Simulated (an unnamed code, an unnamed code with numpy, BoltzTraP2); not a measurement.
# What limits the mobility in RbO

Wanted: Fröhlich constants, polaron energies and a first estimate of mobilities in RbO. The cell was relaxed beforehand at this level; its volume lies 9.3 % under that of the starting entry.

Method: DFT LDA, scalar-relativistic, plane waves, PAW, in the unnamed code.

The database entry behind the starting cell has ideal inner coordinates that were not refined, so it need not match the best structure at ambient conditions.

## (1) Starting point

Symmetry: Immm, No. 71, orthorhombic system. Conventional cell: a = 4.064 Å, b = 5.805 Å, c = 6.835 Å, α = 90.00°, β = 90.00°, γ = 90.00°. Nearest to Rb lie 6 O at 2.74 to 2.78 Å. Nearest to O lie 1 O at 1.47 Å and 6 Rb at 2.74 to 2.78 Å. Farther neighbours and most contacts between anions are not listed.

## (2) Tight relaxation

The runs that follow take small differences, which need a base closer to rest than an ordinary relaxation gives.

input.yaml reads:

```yaml
crystal:
  lattice:
    - [-2.0320747967, 2.9026335432, 3.4173953052]
    - [2.0320747967, -2.9026335432, 3.4173953052]
    - [2.0320747967, 2.9026335432, -3.4173953052]
  atoms:
    - { symbol: Rb, position: [0.7459342936, 0.7459342936, 0.0] }
    - { symbol: Rb, position: [0.2540657064, 0.2540657064, 0.0] }
    - { symbol: O, position: [0.6266477883, 0.0, 0.6266477883] }
    - { symbol: O, position: [0.3733522117, 0.0, 0.3733522117] }
kpoints:
  mp_grid: { grid: [8, 8, 8] }
hamiltonian:
  xc: lda
scf:
  occupations: { method: fixed }
output:
  forces: true
  stress: true
  eigenvalues: true
relax:
  adjacent_minimum: "off"
  f_tol: 0.001
  max_steps: 60
  cell: { stress_tol: 0.01 }
```

Run with:

```console
> dft run input.yaml --threads 2 --pin off --max-ram 5120MiB --backend cpu --events-out ev --progress --plain --runs-dir out
```

Numbers of over 12 decimals in the logs are rounded to 6 here.

Log:

```text
Engine: dft, aarch64-unknown-linux-gnu
Pseudopotentials: kind: paw
Pseudopotential: Rb, paw, valence charge 9, recommended cutoff 420 eV (normal), Rb.paw
Pseudopotential: O, paw, valence charge 6, recommended cutoff 420 eV (normal), O.paw
Functional definition: SPW92
  exchange = slater_x
  correlation = pw_c
Crystal: 4 atoms, lattice volume = 80.628 Å³
Basis set: ecut = 420 eV, 1585 PW (Γ)
[...]
cell:  # Å, volume = 80.6256 Å³
    - [-2.030931, 2.905424, 3.415923]
    - [2.030931, -2.905424, 3.415923]
    - [2.030931, 2.905424, -3.415923]
  atoms:
    - { symbol: Rb, position: [0.746063, 0.746063, 0] }
    - { symbol: Rb, position: [0.253937, 0.253937, 0] }
    - { symbol: O, position: [0.626532, 0, 0.626532] }
    - { symbol: O, position: [0.373468, 0, 0.373468] }
[key lines of the parts left out:]
SCF converged after 7 iterations
Free energy (F): -7451.355852 eV
Fermi energy:    6.457637 eV
P = ⅓ Tr σ = 0.0007 GPa (0.007 kbar)
```

Run time: 42 s. Hardware: 2 threads of Arm Neoverse V2, shared host; peak memory 0.41 GiB; 82 s of CPU time.

Little changed from the start: no atom moved by 0.005 Å and no cell edge by 0.1 %.

This step gave:

```
free energy                         : -7451.3559 eV
pressure                            : 7.46e-4 GPa
energy per atom                     : -1862.8390 eV
volume per atom                     : 20.16 Å³
VBM k                               : 0, 0, 0
CBM k                               : 0.125, -0.125, 0.125
gap on the ground-state mesh        : 1.761 eV
direct gap on the ground-state mesh : 1.896 eV
```

## (3) Curvature at the band edges

Central differences along 13 directions give the curvature at each extremum. Two step lengths are used, which the caption names.

input.yaml reads:

```yaml
crystal:
  lattice:
    - [-2.0309312972, 2.9054242089, 3.4159227646]
    - [2.0309312972, -2.9054242089, 3.4159227646]
    - [2.0309312972, 2.9054242089, -3.4159227646]
  atoms:
    - { symbol: Rb, position: [0.746062808, 0.746062808, 0.0] }
    - { symbol: Rb, position: [0.253937192, 0.253937192, 0.0] }
    - { symbol: O, position: [0.6265324784, 0.0, 0.6265324784] }
    - { symbol: O, position: [0.3734675216, 0.0, 0.3734675216] }
kpoints:
  mp_grid: { grid: [8, 8, 8] }
hamiltonian:
  xc: lda
scf:
  occupations: { method: gaussian, width: 0.01 }
  n_extra_bands: 10
output:
  eigenvalues: true
  eigenstates:
    kpoints:
      - [0.122677508, -0.122677508, 0.122677508]
      - [0.120091646, -0.120091646, 0.12526337]
      - [0.126376809, -0.126376809, 0.126376809]
      - [0.127026796, -0.11832822, 0.11832822]
      - [0.123464828, -0.123464828, 0.127121789]
      - [0.118233226, -0.118233226, 0.121890187]
      - [0.123924438, -0.117773616, 0.121430577]
      - [0.117773616, -0.123924438, 0.127581399]
      [... 204 more points cut here ...]
checkpoint:
  read: start.run
  write: ck
  compress: false
  write_wavefunctions: false
  write_every: 100000
```

Log:

```text
[...]
Crystal: 4 atoms, lattice volume = 80.626 Å³
Basis set: ecut = 420 eV, 1585 PW (Γ)
Bands: 25, of which v1, the nominal top of the filled ones, is band 15 counted from 1 (14 counted from 0)
Symmetry: 8 space group operations
[...]
k-points: 95 of 512
[...]
--- Band table (eV; the first three rows and the last of 95) ---
  k-point 0: bands = [... 11 lower, 2.2411, 2.2691, 5.7121, 6.4576, 8.3534, 9.5614, 10.6209, 12.0523, ... 6 higher]
  k-point 1: bands = [... 11 lower, 2.2648, 2.3591, 5.7051, 6.3684, 8.5367, 9.9187, 10.8741, 12.2488, ... 6 higher]
  k-point 2: bands = [... 11 lower, 2.3276, 2.5459, 5.6890, 6.1195, 9.0007, 10.4832, 11.5669, 11.9084, ... 6 higher]
  k-point 94: bands = [... 11 lower, 1.9606, 2.6584, 5.9184, 6.0925, 8.9824, 10.5020, 11.1061, 11.5023, ... 6 higher]
[key lines of the parts left out:]
SCF converged after 3 iterations
Free energy (F): -7451.355852 eV
Fermi energy:    7.338256 eV
```

The job ended after 10 s (2 threads; peak memory 0.43 GiB; 20 s of CPU time).

Numbers from this step:

* gap: 1.761 eV
* least direct gap at the extrema: 1.896 eV

Principal masses from central differences at 0.008 and 0.03 1/Å; none where several bands meet, where no mass tensor could be fitted or where the gap at the point is too small for a parabola. Band extrema:

| band | point | k1 | k2 | k3 | valleys in the zone | degeneracy | E - E_VBM (eV) | direct gap there (eV) | m1 (m_e) | m2 (m_e) | m3 (m_e) | DOS mass of one valley (m_e) | conductivity mass (m_e) | non-parabolicity (1/eV) |
| --- | --- | --- | --- | --- | --- | --- | --- | --- | --- | --- | --- | --- | --- | --- |
| conduction | Γ-Y_0 0.28 | 0.1227 | -0.1227 | 0.1227 | 2 | 1 | 1.761 | 1.914 | 0.549 | 0.555 | 0.886 | 0.646 | 0.631 | - |
| conduction | X | -0.5 | -0.5 | -0.5 | 1 | 1 | 2.525 | 2.89 | 0.81 | 0.99 | 2.58 | 1.27 | 1.14 | - |
| valence | Γ | 0 | 0 | 0 | 1 | 1 | 0 | 1.896 | 1.57 | 1.97 | 3.03 | 2.11 | 2.04 | - |
| valence | X | -0.5 | -0.5 | -0.5 | 1 | 1 | -0.3651 | 2.89 | 3.7 | 3.88 | 12.4 | 5.62 | 4.93 | - |

The refined gap is 1.761 eV, within a few meV of the value on the ground-state mesh.

## (4) Deformation potentials

Levels of different cells share no zero. Differences between bands need none; single edges are taken against the potential at the nuclei.

This step: DFT LDA, scalar-relativistic, plane waves, PAW (unnamed code with numpy post-processing).

Numbers from this step:

```
modulus for uniform scaling (Voigt)     : 37.9 GPa
conduction volume potential             : -1.805 eV, from the electrostatic potential at the nuclei
valence volume potential                : 0.141 eV, from the electrostatic potential at the nuclei
longitudinal constants                  : 49.4, 67.4, 65.7 GPa, along x, y and z of the run's Cartesian frame, ions relaxed
effective acoustic potentials           : 1.85, 0.5 eV, electrons and holes, as the scattering model takes them: the volume part, with a shear part where a uniaxial potential or b and d were obtained; below cubic symmetry the r.m.s. over the strain directions that were run, each counted once
bulk modulus                            : 36.5 GPa
volume deformation potential of the gap : -1.947 eV, dE_gap/dlnV
pressure coefficient of the gap         : 57 meV/GPa
```

Central differences at +-0.005; hydro per unit volume strain; mean over a degenerate set; potential at the nuclei: smooth potential under a Gaussian of 0.2 Å, mean over atoms; neither reference gives absolute potentials. Deformation, by row:

| strain | band | point | kx (Å⁻¹) | ky (Å⁻¹) | kz (Å⁻¹) | dE/d(strain), from the electrostatic potential at the nuclei (eV) | the same from the deepest semicore band (eV) | lowest branch less the mean (eV) | highest branch less the mean (eV) |
| --- | --- | --- | --- | --- | --- | --- | --- | --- | --- |
| hydro | conduction | Γ-Y_0 0.28 | 0 | -0.265 | 0 | -1.805 | - | - | - |
| hydro | valence | Γ | 0 | 0 | 0 | 0.141 | - | - | - |
| xx | conduction | Γ-Y_0 0.28 | 0 | -0.265 | 0 | -1.74 | - | - | - |
| xx | valence | Γ | 0 | 0 | 0 | 0.738 | - | - | - |
| yy | conduction | Γ-Y_0 0.28 | 0 | -0.265 | 0 | -2.347 | - | - | - |
| yy | valence | Γ | 0 | 0 | 0 | -0.427 | - | - | - |
| zz | conduction | Γ-Y_0 0.28 | 0 | -0.265 | 0 | -1.335 | - | - | - |
| zz | valence | Γ | 0 | 0 | 0 | 0.195 | - | - | - |

One per cent more volume, by uniform scaling, moves the gap of 1.76 eV by -19 meV.

## (5) Zone-centre phonons and dielectric response

Polar scattering is set by the two dielectric constants and the longitudinal optical modes, which linear response at the zone centre gives.

This step: DFT LDA, scalar-relativistic, plane waves, PAW (unnamed code).

input.yaml, the sections that differ from step 3:

```yaml
scf:
  occupations: { method: fixed }
output:
  eigenvalues: true
phonons:
  method: dfpt
  dielectric: true
  rigid_motions: translations
# crystal, kpoints, hamiltonian: as in step 3
# checkpoint: removed
```

Log:

```text
[...]
Crystal: 4 atoms, lattice volume = 80.626 Å³
Basis set: ecut = 420 eV, 1585 PW (Γ), exchange–correlation on 72×72×72 points (8 copies of the dense FFT grid, shifted against one another)
Bands: 19, of which v1, the nominal top of the filled ones, is band 15 counted from 1 (14 counted from 0)
[... 1 set-up line as in the run before ...]
k-points: 260 of 512 (irreducible under 1 space group operation, time reversal used)
[...]
optical modes at Γ + LO–TO along q̂ = [1.0000, 0.0000, 0.0000]:
      ω (cm⁻¹)  modes    IR ((D/Å)²/amu)
[...]
optical modes at Γ + LO–TO along q̂ = [0.0000, 1.0000, 0.0000]:
      ω (cm⁻¹)  modes    IR ((D/Å)²/amu)
[...]
optical modes at Γ + LO–TO along q̂ = [0.0000, 0.0000, 1.0000]:
      ω (cm⁻¹)  modes    IR ((D/Å)²/amu)
[...]
223.67      1             5.2959
        288.43      1             0.0000
        298.52      1             4.6943
        873.58      1             0.0000
[key lines of the parts left out:]
SCF converged after 8 iterations
Free energy (F): -7451.355853 eV
Fermi energy:    6.457635 eV
```

Run time: 4.2 min. Hardware: 2 threads; peak memory 1.8 GiB; 8.3 min of CPU time.

This step gave:

```yaml
point_group: mmm
```

ε∞:

```
2.85 0.00 0.00
0.00 3.06 0.00
0.00 0.00 2.78
```

ε₀ (ions relaxed, fixed cell):

```
5.65 0.00 0.00
0.00 6.16 0.00
0.00 0.00 5.57
```

Born charge (rows field, columns displacement) (e), principal values of the symmetric part by kind of site:

| atom | atoms with these values | low | middle | high | mean |
| --- | --- | --- | --- | --- | --- |
| Rb1 | 2 | 1.17 | 1.19 | 1.24 | 1.20 |
| O3 | 2 | -1.24 | -1.19 | -1.17 | -1.20 |

In full for O3:

```
-1.24  0.00  0.00
 0.00 -1.19  0.00
 0.00  0.00 -1.17
```

Transverse modes. Infrared lines, with heights relative to the strongest:

| position (cm⁻¹) | label | IR intensity ((D/A)^2/amu), degenerate modes summed, relative |
| --- | --- | --- |
| 98 | B2g | 0.0 |
| 107 | B3g | 0.0 |
| 125 | Ag | 0.0 |
| 177 | B3g | 0.0 |
| 204 | B2u | 92 |
| 211 | B1u | 89 |
| 224 | B3u | 100 |
| 288 | B1g | 0.0 |
| 874 | Ag | 0.0 |

No LO-TO term; unit eigenvectors of the mass-weighted matrix. The modes at Γ (shares of kinetic energy by element, %):

| mode | frequency (cm⁻¹) | symmetry | Rb % | O % |
| --- | --- | --- | --- | --- |
| 1 | 0.0 | - | 84 | 16 |
| 2 | 0.0 | - | 84 | 16 |
| 3 | 0.0 | - | 84 | 16 |
| 4 | 98.3 | B2g | 100 | 0 |
| 5 | 107.2 | B3g | 92 | 8 |
| 6 | 125.4 | Ag | 100 | 0 |
| 7 | 177.2 | B3g | 8 | 92 |
| 8 | 204.1 | B2u | 16 | 84 |
| 9 | 210.8 | B1u | 16 | 84 |
| 10 | 223.7 | B3u | 16 | 84 |
| 11 | 288.4 | B1g | 0 | 100 |
| 12 | 873.6 | Ag | 0 | 100 |

Displacements in mode 4 (98.3 cm⁻¹), the largest set to 1:
```
Rb1 -1.00  0.00  0.00
Rb2  1.00  0.00  0.00
O3   0.00  0.00  0.00
O4   0.00  0.00  0.00
```

Displacements in mode 8 (204.1 cm⁻¹), the largest set to 1:
```
Rb1  0.00 -0.19  0.00
Rb2  0.00 -0.19  0.00
O3   0.00  1.00  0.00
O4   0.00  1.00  0.00
```

The ions raise the dielectric constant from 2.90 to 5.79, as means over the axes. At Γ itself the modes leave out the LO-TO term; with it the longitudinal polar modes lie above their transverse partners.

## (6) Models fed with these numbers

The masses and dielectric data now enter closed formulas: Feynman's polaron for polar coupling, and, with the potentials and the stiffness, relaxation times for acoustic, polar and impurity scattering.

This step: DFT LDA, scalar-relativistic, plane waves, PAW (unnamed code with numpy post-processing).

Parabolic valleys; elastic rates added, polar scattering with in-scattering (Rode's ladder). Electrons at 300 K, model:

| n = N_ionised (cm^-3) | mobility (cm²/Vs) | \|S\| (uV/K) | conductivity (S/cm) | power factor (uW/cm K²) |
| --- | --- | --- | --- | --- |
| 1.00e15 | 28.2 | 1054 | 0.00451 | 0.00501 |
| 1.00e16 | 27.8 | 856 | 0.0446 | 0.0327 |
| 1.00e17 | 26.1 | 663 | 0.418 | 0.184 |
| 1.00e18 | 21.6 | 476 | 3.46 | 0.785 |
| 1.00e19 | 18 | 288 | 28.8 | 2.39 |
| 1.00e20 | 16.9 | 124 | 271 | 4.15 |

Isotropic Froehlich model, one effective LO mode; binding, v, w, mass and radius near 0 K, while the mobility takes v and w at 300 K. Polarons, by row:

| carrier | Froehlich alpha | alpha hw (meV) | Feynman binding energy (meV) | v | w | model mass v²/w² (band masses) | radius (Å) | Hellwarth mobility at 300 K (cm²/Vs) |
| --- | --- | --- | --- | --- | --- | --- | --- | --- |
| electron | 2.65 | 98.9 | 103 | 3.31 | 2.56 | 1.67 | 18.9 | 12.7 |
| hole | 4.79 | 179 | 195 | 3.93 | 2.13 | 3.4 | 7.23 | 1.2 |

300 K, model. Mobility, electron, mobility against carriers:

| carriers (cm^-3) | mobility, electron, mobility (cm²/Vs) |
| --- | --- |
| 1.0e15 | 28.2 |
| 1.0e16 | 27.8 |
| 1.0e17 | 26.1 |
| 1.0e18 | 21.6 |
| 1.0e19 | 18 |
| 1.0e20 | 16.9 |

Models at n = N_ionised = 1e16 cm^-3; no intervalley or optical deformation scattering. The electron mobility by temperature; values in cm²/Vs:

| temperature (K) | Hellwarth polaron | acoustic | polar optical | impurity | total |
| --- | --- | --- | --- | --- | --- |
| 100 | 113 | 17200 | 794 | 2660 | 494 |
| 150 | 36 | 9390 | 162 | 4230 | 142 |
| 200 | 21 | 6100 | 68.5 | 5950 | 64.6 |
| 300 | 12.7 | 3320 | 28.5 | 9740 | 27.8 |
| 400 | 9.96 | 2160 | 18.7 | 13900 | 18.5 |
| 500 | 8.6 | 1540 | 14.8 | 18400 | 14.6 |
| 700 | 7.18 | 931 | 11.4 | 28300 | 11.2 |

Models at n = N_ionised = 1e16 cm^-3; no intervalley or optical deformation scattering. The hole mobility, Hellwarth polaron by temperature:

| temperature (K) | hole mobility, Hellwarth polaron (cm²/Vs) |
| --- | --- |
| 100 | 10.8 |
| 150 | 3.33 |
| 200 | 1.92 |
| 300 | 1.2 |
| 400 | 0.999 |
| 500 | 0.909 |
| 700 | 0.821 |

Formulas: α = (e²/4πε₀ħ)(1/ε∞ − 1/ε₀)√(m/2ħω) with the density-of-states mass of one valley; Feynman's variational v and w at temperature (Ōsaka), with Hellwarth's mobility on the conductivity mass; acoustic rate ∝ D² kT g(E)/C; Brooks–Herring impurities; elastic rates added at each energy, and the polar term solved with its in-scattering on Rode's ladder of energies E ± ħω; hydrogenic level 13.6 eV · m/ε₀² on the conductivity mass. The relaxation-time rows were computed again from the same inputs, since a first pass had left out the in-scattering and read low.

The models took:

| Quantity | Value |
| --- | --- |
| masses from | DFT LDA, scalar-relativistic, plane waves, PAW  |
| coupling from | DFT LDA, scalar-relativistic, plane waves, PAW  |
| ε∞ | 2.896  |
| ε static | 5.792  |
| LO energy | 37.32 meV, effective (Hellwarth-Biaggio B) |
| longitudinal modulus | 60.9 GPa |
| potential reference | electrostatic potential at the nuclei  |
| electron DOS mass | 0.646 m_e, one valley and band |
| electron conductivity mass | 0.631 m_e |
| electron valleys or bands | 2  |
| electron deformation potential | 1.85 eV (0.5 at least) |
| hole DOS mass | 2.11 m_e, one valley and band |
| hole conductivity mass | 2.04 m_e |
| hole valleys or bands | 1  |

## (7) Results

| Item | Value |
| --- | --- |
| electron polaron | α = 2.65, binding 103 meV, Hellwarth mobility (polar modes) 12.7 cm²/Vs at 300 K |
| hole polaron | α = 4.79, binding 195 meV, Hellwarth mobility (polar modes) 1.2 cm²/Vs at 300 K |
| electron mobility, model, 300 K, 1e17 cm⁻³ | 26.1 cm²/Vs |

In words: The relaxation-time mobilities include in-scattering, computed again from the inputs after a first pass without it. Both carriers couple with intermediate strength, and form large polarons of raised mass. No relaxation-time mobility is given for the hole: its polar coupling is too strong for a scattering picture. The continuum model cannot tell whether a carrier traps itself on a few atoms, as holes do in many halides and oxides. Two models stand side by side: the polaron model dresses the carrier and counts polar modes alone, while the relaxation-time model keeps the bare mass and adds acoustic and impurity scattering, so their mobilities need not agree. Hellwarth's formula also reads low where kT is well under the phonon energy, by about 3kT/2ħω. For electrons at 300 K and 1e16 cm⁻³ the polar optical scattering limits the model's mobility. These are closed-form models on parabolic, isotropic bands, good for trends. They leave out intervalley, optical deformation and piezoelectric scattering, so where polar coupling is weak the mobilities can be several times too high, for holes up to ten times. Semilocal functionals usually give gaps that are too small, and light masses that are too light along with them. Spin–orbit coupling is left out, which can shift and split bands of the heavier elements. Heavy hole masses rest on level differences of a few meV, which the changing plane-wave count disturbs at this cutoff; they can be off by a quarter. Below cubic symmetry pressure strains the axes unequally, so the pressure coefficient is built from the potentials along the axes and differs from −a/B.

[Launcher and loader lines and one remark on files are left out of these logs.]

[Logs are printed without paths, hosts, clocks, repeated set-up lines and the standing remarks that a program may print on its own settings, such as how far it seeks lower states.]

[Hosts, paths, dates, database ids (printed as entryN), source tags and the programs' standing remarks are cut or masked in the printed files.]
